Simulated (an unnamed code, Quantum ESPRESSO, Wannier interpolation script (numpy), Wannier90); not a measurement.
# FeCo: intrinsic Hall effects, part 2 of 3

Aim: the intrinsic anomalous Hall and Nernst conductivities of FeCo, and how far they are converged.

Quantum ESPRESSO and Wannier90; PBE, plane waves, spinors with spin–orbit coupling; Wannier interpolation.

So far. Step 2 (The state with spin–orbit coupling): The run ends ferromagnetic, in the typed pattern.

## 7. Check of the interpolation

Level of this step: PBE plane-wave DFT on spinors with spin-orbit coupling, PseudoDojo norm-conserving fully relativistic potentials; Wannier interpolation (Wannier90).

Before any sum the model is held against the path.

Input file w.win:

```
(the same file with)
geninterp = true
```

The run is started by

```sh
OMP_NUM_THREADS=1 postw90.x w > geninterp.out
```

Output:

```text
[excerpt: banners, tables of k-points and intermediate centres left out]
                                    SYSTEM
                                    ------
                              Lattice Vectors (Ang)
                    a_1     2.857000   0.000000   0.000000
                    a_2     0.000000   2.857000   0.000000
                    a_3     0.000000   0.000000   2.857000
                   Unit Cell Volume:      23.32012  (Ang^3)
                        Reciprocal-Space Vectors (Ang^-1)
                    b_1     2.199225   0.000000   0.000000
                    b_2     0.000000   2.199225   0.000000
                    b_3     0.000000   0.000000   2.199225
 *----------------------------------------------------------------------------*
 |   Site       Fractional Coordinate          Cartesian Coordinate (Ang)     |
 +----------------------------------------------------------------------------+
 | fe   1   0.50000   0.50000   0.50000   |    1.42850   1.42850   1.42850    |
 | co   1   0.00000   0.00000   0.00000   |    0.00000   0.00000   0.00000    |
 *----------------------------------------------------------------------------*
 *-------------------------------- POSTW90 -----------------------------------*
 |  Number of Wannier Functions               :                36             |
 |  Number of electrons per state             :                 1             |
 |  Scissor shift applied to conduction bands :             0.000             |
 |  Number of valence bands                   :       not defined             |
 |  Fermi energy (eV)                         :             0.000             |
 |  Output verbosity (1=low, 5=high)          :                 1             |
 |  Timing Level (1=low, 5=high)              :                 1             |
[... cut ...]
 |  Global interpolation k-points defined     :                 F             |
 *----------------------------------------------------------------------------*
 *----------------------------------------------------------------------------*
 *------------------------Generic Band Interpolation--------------------------*
 |  Compute Properties at given k-points      :                 T             |
 |  Calculate band gradients                  :                 F             |
 |  Write data into a single file             :                 T             |
 *----------------------------------------------------------------------------*
 *---------------------------------- K-MESH ----------------------------------*
 +----------------------------------------------------------------------------+
 |                    Distance to Nearest-Neighbour Shells                    |
 |                    ------------------------------------                    |
 |          Shell             Distance (Ang^-1)          Multiplicity         |
 |          -----             -----------------          ------------         |
 +----------------------------------------------------------------------------+
 | The b-vectors are chosen automatically                                     |
 | The following shells are used:                       1                     |
 +----------------------------------------------------------------------------+
 |                        Shell   # Nearest-Neighbours                        |
 |                        -----   --------------------                        |
 |                          1               6                                 |
 +----------------------------------------------------------------------------+
 | Completeness relation is fully satisfied [Eq. (B1), PRB 56, 12847 (1997)]  |
 +----------------------------------------------------------------------------+
 |                  b_k Vectors (Ang^-1) and Weights (Ang^2)                  |
 |                  ----------------------------------------                  |
 |            No.         b_k(x)      b_k(y)      b_k(z)        w_b           |
 |            ---        --------------------------------     --------        |
 +----------------------------------------------------------------------------+
 |                           b_k Directions (Ang^-1)                          |
 |                           -----------------------                          |
 |            No.           x           y           z                         |
 |            ---        --------------------------------                     |
 +----------------------------------------------------------------------------+
 Reading restart information from file w.chk :
 written on   at 21:05:14 ... done
 *---------------------------------------------------------------------------*
 |                      Generic Band Interpolation routines                  |
 *---------------------------------------------------------------------------*
 |                                All done.                                  |
 *---------------------------------------------------------------------------*
 *===========================================================================*
 *===========================================================================*
 All done: postw90 exiting
```

Wannier model against the run's bands. Electronic bands along the path, in eV, zero at the Fermi level; # counts the bands kept:

```csv
point,#14,#15,#16,#17,#18,#19,#20,#21
Γ,-1.12,-1.11,-1.06,-1.02,0.82,0.83,1.51,1.55
halfway,-1.39,-1.19,-1.19,-0.84,0.18,0.58,0.59,1.03
X,-1.16,-1.14,-1.12,-0.99,-0.85,-0.38,-0.27,-0.27
halfway,-1.62,-1.30,-1.27,-0.66,-0.53,0.20,0.25,1.14
M,-0.83,-0.33,-0.33,-0.31,-0.31,0.50,0.56,0.84
halfway,-1.73,-1.46,-0.96,-0.95,0.05,0.39,0.51,0.90
Γ,-1.12,-1.11,-1.06,-1.02,0.82,0.83,1.51,1.55
halfway,-1.96,-1.67,-1.66,-1.04,0.73,0.75,0.93,0.94
R,-2.00,-1.97,-1.97,0.61,0.61,1.58,1.58,8.60
halfway,-1.84,-1.79,-1.75,0.45,0.66,0.71,1.04,1.11
X,-1.16,-1.14,-1.12,-0.99,-0.85,-0.38,-0.27,-0.27
```

The same for DFT:

```
point    #14    #15    #16    #17    #18    #19    #20    #21
    Γ  -1.12  -1.11  -1.06  -1.02   0.82   0.83   1.51   1.55
    X  -1.17  -1.14  -1.12  -1.00  -0.86  -0.38  -0.27  -0.26
    M  -0.83  -0.31  -0.31  -0.29  -0.29   0.50   0.56   0.84
    Γ  -1.12  -1.11  -1.06  -1.02   0.82   0.83   1.51   1.55
    R  -2.01  -1.98  -1.97   0.61   0.61   1.58   1.58   7.38
    X  -1.17  -1.14  -1.12  -1.00  -0.86  -0.38  -0.27  -0.26
```

Read from the output:

```yaml
miss_along_the_path_near_the_fermi_energy_r_m_s: 0.0079 eV
miss_along_the_path_near_the_fermi_energy_largest: 0.0862 eV
```

## 8. Hall conductivity by postw90

postw90 sums the same curvature point by point at zero temperature, here on a coarse mesh as a check of size and sign.

Input file w.win:

```
(the same file with)
berry = true
berry_task = ahc
berry_kmesh = 15 15 15
berry_curv_adpt_kmesh = 3
berry_curv_adpt_kmesh_thresh = 200
fermi_energy_min = 17.4146
fermi_energy_max = 19.4146
fermi_energy_step = 0.1
```

The run is started by

```sh
OMP_NUM_THREADS=1 mpirun -n 2 postw90.x w > ahc.out
```

Output:

```text
[excerpt: banners, tables of k-points and intermediate centres left out]
                                    SYSTEM
                                    ------
                              Lattice Vectors (Ang)
                    a_1     2.857000   0.000000   0.000000
                    a_2     0.000000   2.857000   0.000000
                    a_3     0.000000   0.000000   2.857000
                   Unit Cell Volume:      23.32012  (Ang^3)
                        Reciprocal-Space Vectors (Ang^-1)
                    b_1     2.199225   0.000000   0.000000
                    b_2     0.000000   2.199225   0.000000
                    b_3     0.000000   0.000000   2.199225
 *----------------------------------------------------------------------------*
 |   Site       Fractional Coordinate          Cartesian Coordinate (Ang)     |
 +----------------------------------------------------------------------------+
 | fe   1   0.50000   0.50000   0.50000   |    1.42850   1.42850   1.42850    |
 | co   1   0.00000   0.00000   0.00000   |    0.00000   0.00000   0.00000    |
 *----------------------------------------------------------------------------*
 *-------------------------------- POSTW90 -----------------------------------*
 |  Number of Wannier Functions               :                36             |
 |  Number of electrons per state             :                 1             |
 |  Scissor shift applied to conduction bands :             0.000             |
 |  Number of valence bands                   :       not defined             |
 |  Fermi energy     :      21 steps from   17.415 to   19.415 eV             |
 |  Output verbosity (1=low, 5=high)          :                 1             |
 |  Timing Level (1=low, 5=high)              :                 1             |
[... cut ...]
 ==========    -0.0000     0.0000  -190.7738
 Fermi energy (ev):   18.4146
  Points triggering refinement:    0( 0.00%)
 AHC (S/cm)       x          y          z
 ==========     0.0000    -0.0000  -300.4333
 Fermi energy (ev):   18.5146
  Points triggering refinement:    0( 0.00%)
 AHC (S/cm)       x          y          z
 ==========    -0.0000     0.0000  -111.6870
 Fermi energy (ev):   18.6146
  Points triggering refinement:   16( 0.47%)
 AHC (S/cm)       x          y          z
 ==========    -0.0000    -0.0000    66.3845
 Fermi energy (ev):   18.7146
  Points triggering refinement:   16( 0.47%)
 AHC (S/cm)       x          y          z
 ==========    -0.0000    -0.0000   -33.2729
 Fermi energy (ev):   18.8146
  Points triggering refinement:    0( 0.00%)
 AHC (S/cm)       x          y          z
 ==========    -0.0000     0.0000 -1148.6227
 Fermi energy (ev):   18.9146
  Points triggering refinement:    0( 0.00%)
 AHC (S/cm)       x          y          z
 ==========    -0.0000     0.0000 -1096.6812
 Fermi energy (ev):   19.0146
  Points triggering refinement:    0( 0.00%)
 AHC (S/cm)       x          y          z
 ==========     0.0000     0.0000  -516.7969
 Fermi energy (ev):   19.1146
  Points triggering refinement:    0( 0.00%)
 AHC (S/cm)       x          y          z
 ==========     0.0000    -0.0000   -45.8774
 Fermi energy (ev):   19.2146
  Points triggering refinement:   16( 0.47%)
 AHC (S/cm)       x          y          z
 ==========    -0.0000    -0.0000   617.5738
 Fermi energy (ev):   19.3146
  Points triggering refinement:    0( 0.00%)
 AHC (S/cm)       x          y          z
 ==========    -0.0000     0.0000   418.2287
 Fermi energy (ev):   19.4146
  Points triggering refinement:    0( 0.00%)
 AHC (S/cm)       x          y          z
 ==========    -0.0000     0.0000   371.6184
 *===========================================================================*
 *===========================================================================*
 All done: postw90 exiting
```

T = 0 K, mesh [15, 15, 15]. The anomalous Hall conductivity, xy by shift of the Fermi energy, zero at the Fermi energy typed for the model:

| shift of the Fermi energy (eV) | anomalous Hall conductivity, xy (S/cm) |
| --- | --- |
| -1.000 | -151 |
| -0.900 | -484 |
| -0.800 | -448 |
| -0.700 | -168 |
| -0.600 | -124 |
| -0.500 | -131 |
| -0.400 | -60.9 |
| -0.300 | -100 |
| -0.200 | -112 |
| -0.100 | -191 |
| 0.000 | -300 |
| 0.100 | -112 |
| 0.200 | 66.4 |
| 0.300 | -33.3 |
| 0.400 | -1149 |
| 0.500 | -1097 |
| 0.600 | -517 |
| 0.700 | -45.9 |
| 0.800 | 618 |
| 0.900 | 418 |
| 1.000 | 372 |

The scan is centred on the Fermi energy typed for the model. At zero temperature and on this coarse mesh it is a rough check: at zero shift it gives (0, 0, -300) S/cm, and the dense sum at 100 K, made further on, gives (0, 0, -246).

(Part 2 of 3 ends here.)

[Logs and program files are shortened in this print: banners, set-up blocks, solver, clock and traceback lines can be left out without a mark of their own.]

[Logs are printed without paths, hosts, clocks, repeated set-up lines and the standing remarks that a program may print on its own settings, such as how far it seeks lower states.]

[Hosts, paths, dates, database ids (printed as entryN), source tags and the programs' standing remarks are cut or masked in the printed files.]

[Where a cell is said to come from a database of computed structures, the database is the Materials Project.]

[Lattice constants of own cells that a recipe calls measured were typed without a cited source.]

[This study's Quantum ESPRESSO runs used version 7.5.]
